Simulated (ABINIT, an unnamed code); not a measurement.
# A GW chain in ABINIT: TePb (Fm-3m)

Aim: the G0W0 gap of TePb (Fm-3m) on LDA, step by step.

Program: ABINIT 10.8.3. Level of theory: LDA and many-body steps on it, plane waves. Results are calculated unless marked as measured.

**The experiments to reproduce.**

- Gap 0.19 eV: direct gap at L; earlier experiment (Expt. column of Table 1); 4 K; bulk crystal (literature value) (quoted in “Electronic band structure of epitaxial PbTe (111) thin films observed by angle-resolved photoemission spectroscopy”, 2017, arxiv:1704.07516).

- Gap 0.32 eV: direct gap at L; earlier experiment (Expt. column of Table 1); 300 K; bulk crystal (literature value) (quoted in “Electronic band structure of epitaxial PbTe (111) thin films observed by angle-resolved photoemission spectroscopy”, 2017, arxiv:1704.07516).

- Gap 0.37 eV: thermally activated gap from Seebeck maximum; Seebeck coefficient maximum; bulk crystal (Bridgman-grown p-type crystal, maximum near 450-500 K) (“Site-Specific Contributions to the Band Inversion in a Topological Crystalline Insulator”, 2015, arxiv:1506.06328).

## Step 1: Set-up

It takes space group Fm-3m (No. 225, cubic). The conventional cell has a = 6.462 Å, b = 6.462 Å, c = 6.462 Å, α = 90.00°, β = 90.00°, γ = 90.00°. Nearest to Te lie 6 Pb at 3.23 Å. Pb has 6 Te at 3.23 Å nearest. Farther neighbours and most contacts between anions are not listed.

The cell and positions come from the Crystallography Open Database and are kept as given unless a step says otherwise. Spin-orbit coupling is left out unless a step names it.

## Step 2: Ground state

This step: ABINIT 10.8.3; DFT, LDA, plane waves, norm-conserving pseudopotentials.

The ground-state density comes first.

The input, run.abi:

```
acell 3*1.0 Angstrom
rprim 
  -0.000000000000 3.231000000000 3.231000000000
  3.231000000000 0.000000000000 3.231000000000
  3.231000000000 3.231000000000 0.000000000000
ntypat 2
znucl 52 82
natom 2
typat 1 2
xred 
  0.500000000000 0.500000000000 0.500000000000
  0.000000000000 -0.000000000000 -0.000000000000
pp_dirpath "pseudos"
pseudos "Te.upf, Pb.upf"
ecut 34
ngkpt 6 6 6
nshiftk 1
shiftk 0 0 0
kptopt 1
chksymbreak 0
nband 20
occopt 1
tolvrs 1e-10
nstep 60
prtwf 0
optforces 0
optstress 0
indata_prefix "in"
outdata_prefix "out"
tmpdata_prefix "tmp"
```

Run with:

```console
OMP_NUM_THREADS=1 mpirun -n 4 abinit run.abi > log
```

Numbers of over 12 decimals in the logs are rounded to 6 here.

What it wrote:

```text
.Version 10.8.3 of ABINIT. v10.8.2 released Aug 2026.

 Symmetries : space group Fm -3 m (#225); Bravais cF (face-center cubic)
================================================================================
 Values of the parameters that define the memory need of the present run
     intxc =       0    ionmov =       0      iscf =       7    lmnmax =       6
     lnmax =       6     mgfft =      48  mpssoang =       3    mqgrid =    3001
     natom =       2  nloc_mem =       1    nspden =       1   nspinor =       1
    nsppol =       1      nsym =      48    n1xccc =    2501    ntypat =       2
    occopt =       1   xclevel =       1
-    mband =          20        mffmem =           1         mkmem =           4
       mpw =        4333          nfft =      110592          nkpt =          16
================================================================================
  Rough estimation (10% accuracy) of disk space for files :
================================================================================

--------------------------------------------------------------------------------
------------- Echo of variables that govern the present computation ------------
--------------------------------------------------------------------------------
 -outvars: echo values of preprocessed input variables --------
            acell      1.8897261259E+00  1.8897261259E+00  1.8897261259E+00 Bohr

      chksymbreak           0
             ecut      3.40000000E+01 Hartree
-          fftalg         312

              ixc       -1012
              kpt      0.00000000E+00  0.00000000E+00  0.00000000E+00
                       1.66666667E-01  0.00000000E+00  0.00000000E+00
                       3.33333333E-01  0.00000000E+00  0.00000000E+00
                       5.00000000E-01  0.00000000E+00  0.00000000E+00
                       1.66666667E-01  1.66666667E-01  0.00000000E+00
                       3.33333333E-01  1.66666667E-01  0.00000000E+00
                       5.00000000E-01  1.66666667E-01  0.00000000E+00
                      -3.33333333E-01  1.66666667E-01  0.00000000E+00
                      -1.66666667E-01  1.66666667E-01  0.00000000E+00
   [... 5 further rows ...]
                      -3.33333333E-01  3.33333333E-01  1.66666667E-01
                      -3.33333333E-01  5.00000000E-01  1.66666667E-01
         kptrlatt        6    0    0      0    6    0      0    0    6
          kptrlen      5.18086259E+01
P           mkmem           4
            natom           2
            nband          20
            ngfft          48      48      48
             nkpt          16
            nstep          60
             nsym          48
           ntypat           2
              occ      2.000000  2.000000  2.000000  2.000000  2.000000  2.000000
                       2.000000  2.000000  2.000000  2.000000  2.000000  2.000000
                       2.000000  2.000000  2.000000  0.000000  0.000000  0.000000
                       0.000000  0.000000
        optforces           0
        optstress           0
            prtwf           0
            rprim     -0.0000000000E+00  3.2310000000E+00  3.2310000000E+00
[...]
spgroup         225

           tolvrs      1.00000000E-10

             xred      5.0000000000E-01  5.0000000000E-01  5.0000000000E-01
[...]
znucl       52.00000   82.00000

================================================================================

 chkinp: Checking input parameters for consistency.

================================================================================
== DATASET  1 ==================================================================
-   mpi_nproc: 4, omp_nthreads: 1 (-1 if OMP is not activated)

--- !DatasetInfo
iteration_state: {dtset: 1, }
dimensions: {natom: 2, nkpt: 16, mband: 20, nsppol: 1, nspinor: 1, nspden: 1, mpw: 4333, }
cutoff_energies: {ecut:  34.0, pawecutdg:  -1.0, }
electrons: {nelect:   3.00000000E+01, charge:   0.00000000E+00, occopt:   1.00000000E+00, tsmear:   1.00000000E-02, }

 Real(R)+Recip(G) space primitive vectors, cartesian coordinates (Bohr,Bohr^-1):
 R(1)=  0.0000000  6.1057051  6.1057051  G(1)= -0.0818906  0.0818906  0.0818906
 R(2)=  6.1057051  0.0000000  6.1057051  G(2)=  0.0818906 -0.0818906  0.0818906
 R(3)=  6.1057051  6.1057051  0.0000000  G(3)=  0.0818906  0.0818906 -0.0818906
 Unit cell volume ucvol=  4.5523692E+02 bohr^3
 Angles (23,13,12)=  6.00000000E+01  6.00000000E+01  6.00000000E+01 degrees

 getcut: wavevector=  0.0000  0.0000  0.0000  ngfft=  48  48  48
         ecut(hartree)=     34.000   => boxcut(ratio)=   2.11780

--- Pseudopotential description ------------------------------------------------
- Te Generated using ONCVPSP code by D. R. Hamann
- 52.00000  16.00000  180309                  znucl, zion, pspdat
12 -1012 2 -1 1278                            pspcod,pspxc,lmax,lloc,mmax
     nproj     2     2     2
  pspatm : epsatm=   36.15519577
         --- l  ekb(1:nproj) -->
[...]
pspatm: atomic psp has been read  and splines computed

- Pb Generated using ONCVPSP code by D. R. Hamann
- 82.00000  14.00000  180309                  znucl, zion, pspdat
12 -1012 2 -1 1638                            pspcod,pspxc,lmax,lloc,mmax
     nproj     2     2     2
  pspatm : epsatm=   44.14136491
         --- l  ekb(1:nproj) -->
[...]
2   -3.250355   -0.847110
 pspatm: atomic psp has been read  and splines computed

   2.40889682E+03                                ecore*ucvol(ha*bohr**3)
--------------------------------------------------------------------------------

_setup2: Arith. and geom. avg. npw (full set) are    4307.875    4307.850

================================================================================

--- !BeginCycle
iteration_state: {dtset: 1, }
solver: {iscf: 7, nstep: 60, nline: 4, wfoptalg: 0, }
tolerances: {tolvrs: 1.00E-10, }

     iter   Etot(hartree)      deltaE(h)  residm     vres2
 ETOT  1  -174.69575407301    -1.747E+02 4.085E-01 7.275E+01
 ETOT  2  -174.91703735281    -2.213E-01 2.739E-03 1.451E+01
 ETOT  3  -174.91927207990    -2.235E-03 3.351E-03 5.119E-01
 ETOT  4  -174.91934180102    -6.972E-05 6.397E-04 3.907E-03
 ETOT  5  -174.91934204703    -2.460E-07 5.955E-04 1.558E-04
 ETOT  6  -174.91934206674    -1.971E-08 1.071E-04 2.534E-05
 ETOT  7  -174.91934206978    -3.031E-09 1.887E-04 9.771E-08
 ETOT  8  -174.91934206979    -1.512E-11 1.336E-04 2.354E-09
 ETOT  9  -174.91934206979    -3.894E-12 2.259E-04 4.008E-10
 ETOT 10  -174.91934206978     1.364E-11 1.388E-04 2.979E-13

 At SCF step   10       vres2   =  2.98E-13 < tolvrs=  1.00E-10 =>converged.

--- !ResultsGS
iteration_state: {dtset: 1, }
comment   : Summary of ground state results
lattice_vectors:
- [ -0.0000000,   6.1057051,   6.1057051, ]
- [  6.1057051,   0.0000000,   6.1057051, ]
- [  6.1057051,   6.1057051,   0.0000000, ]
lattice_lengths: [   8.63477,    8.63477,    8.63477, ]
lattice_angles: [ 60.000,  60.000,  60.000, ] # degrees, (23, 13, 12)
lattice_volume:   4.5523692E+02
convergence: {deltae:  1.364E-11, res2:  2.979E-13, residm:  1.388E-04, diffor:  0.000E+00, }
etotal    :  -1.74919342E+02
entropy   :   0.00000000E+00
fermie    :   1.42413081E-01
cartesian_stress_tensor: null
pressure_GPa: null
xred      :
- [  5.0000E-01,   5.0000E-01,   5.0000E-01, Te]
- [  0.0000E+00,   0.0000E+00,   0.0000E+00, Pb]
cartesian_forces: null
force_length_stats: {min: null, max: null, mean: null, }

 Integrated electronic density in atomic spheres:
 ------------------------------------------------
 Atom  Sphere_radius  Integrated_density
    1        2.00000         11.96823042
    2        2.00000         10.05651867
================================================================================

 ----iterations are completed or convergence reached----

 Mean square residual over all n,k,spin=   53.096E-08; max=  13.878E-05
 reduced coordinates (array xred) for    2 atoms
       0.500000000000      0.500000000000      0.500000000000
       0.000000000000      0.000000000000      0.000000000000
 rms dE/dt=  0.0000E+00; max dE/dt=  0.0000E+00; dE/dt below (all hartree)
    1       0.000000000000      0.000000000000      0.000000000000
    2       0.000000000000      0.000000000000      0.000000000000

 cartesian coordinates (angstrom) at end:
    1      3.231000     3.231000     3.231000
    2      0.000000     0.000000     0.000000
 length scales=  1.889726125908  1.889726125908  1.889726125908 bohr
              =  1.000000000000  1.000000000000  1.000000000000 angstroms
 prteigrs : about to open file out_EIG
 Fermi (or HOMO) energy (hartree) =   0.14241   Average Vxc (hartree)=  -0.37031
 Eigenvalues (hartree) for nkpt=  16  k points:
 kpt#   1, nband= 20, wtk=  0.00463, kpt=  0.0000  0.0000  0.0000 (reduced coord)
  -1.18283   -1.18283   -1.18262   -1.18262   -1.18262   -0.46734   -0.46734   -0.46689
  -0.46689   -0.46689   -0.30080   -0.06840    0.09444    0.09444    0.09444    0.29069
   0.29069    0.29069    0.35823    0.35823
 prteigrs : prtvol=0 or 1, do not print more k-points.

--- !EnergyTerms
iteration_state     : {dtset: 1, }
comment             : Components of total free energy in Hartree
kinetic             :  9.11945195200957E+01
hartree             :  4.08767377920936E+01
xc                  : -4.39967014451963E+01
Ewald energy        : -1.04842845445474E+02
psp_core            :  5.29152346916194E+00
local_psp           : -1.20342564182599E+02
non_local_psp       : -4.31000117778626E+01
total_energy        : -1.74919342069781E+02
total_energy_eV     : -4.75979777895367E+03
band_energy         : -1.68688552389763E+01

== END DATASET(S) ==============================================================
================================================================================

 -outvars: echo values of variables after computation  --------
           etotal     -1.7491934207E+02
            nband          20
             nkpt          16
          spgroup         225
 [... the other variables as echoed above ...]

 Calculation completed.
```

Elapsed: 15 s, on 4 MPI ranks of Arm Neoverse V1, shared host; peak memory 0.34 GiB.

This step gave:

| Item | Value |
| --- | --- |
| total energy | -4759.7978 eV |
| gap | 0.6555 eV |
| k of the valence top | 0.5, 0, 0 |
| k of the conduction bottom | 0.5, 0, 0 |
| least direct gap | 0.6555 eV |

The gap is direct, at (0.500, 0.000, 0.000).

[end of part 1 of 3]

[Paths, hosts, dates, memory and timing lines, banners, echoed tables and standing remarks are left out of the program output.]

[Logs are printed without paths, hosts, clocks, repeated set-up lines and the standing remarks that a program may print on its own settings, such as how far it seeks lower states.]

[Runs of the session that timed out or met a known fault of the program may be left out.]

[Hosts, paths, dates, database ids (printed as entryN), source tags and the programs' standing remarks are cut or masked in the printed files.]

[G0W0 gaps are taken among the corrected bands and points alone; a level outside them can change the order at an edge.]

[Where the unnamed code stands beside ABINIT at settings called matched, ABINIT's density can come from a denser mesh and the files from another edition; pairs whose starting gaps differed by over 0.03 eV were left out, so agreement reads better than it is.]
